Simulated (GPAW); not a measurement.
# Calculated records

```
! title: How AlN absorbs and reflects light
! method: DFT, LDA, plane-wave PAW (GPAW data sets), scalar-relativistic, RPA, optical limit (and 1 further level or step)
! program: GPAW 26.7.0
! settings of one run: response mesh 14×14×14, line width 0.15 eV, local field cutoff 50 eV, cutoff 500 eV, RPA kernel
! cost: 2 runs, 19 s in all on 1 thread of Arm Neoverse V1, shared host (the runs of this entry)
! notes: Excitons and phonon-assisted transitions are missing; LDA gaps are as a rule too small, which pulls the onset down and ε∞ up. Distinct maxima of Im ε, read by a parabola through the highest points, lie at 7.28 eV (7.6), 7.96 eV (7.5), 10.90 eV (4.8) and 12.50 eV (4.8).
! electronic dielectric constant ε∞, mean over x, y and z (by symmetry where fewer were run) (RPA): 4.48
! main peak of Im epsilon, first axis: 7.28 eV
CELL_PARAMETERS angstrom
0.00000 2.18399 2.18399
2.18399 0.00000 2.18399
2.18399 2.18399 0.00000
ATOMIC_POSITIONS crystal
Al 0.00000 0.00000 0.00000
N 0.25000 0.25000 0.25000
```

[Machine, clock and banner lines and Python warnings are left out of the logs.]

[Logs are printed without paths, hosts, clocks, repeated set-up lines and the standing remarks that a program may print on its own settings, such as how far it seeks lower states.]

[Hosts, paths, dates, database ids (printed as entryN), source tags and the programs' standing remarks are cut or masked in the printed files.]
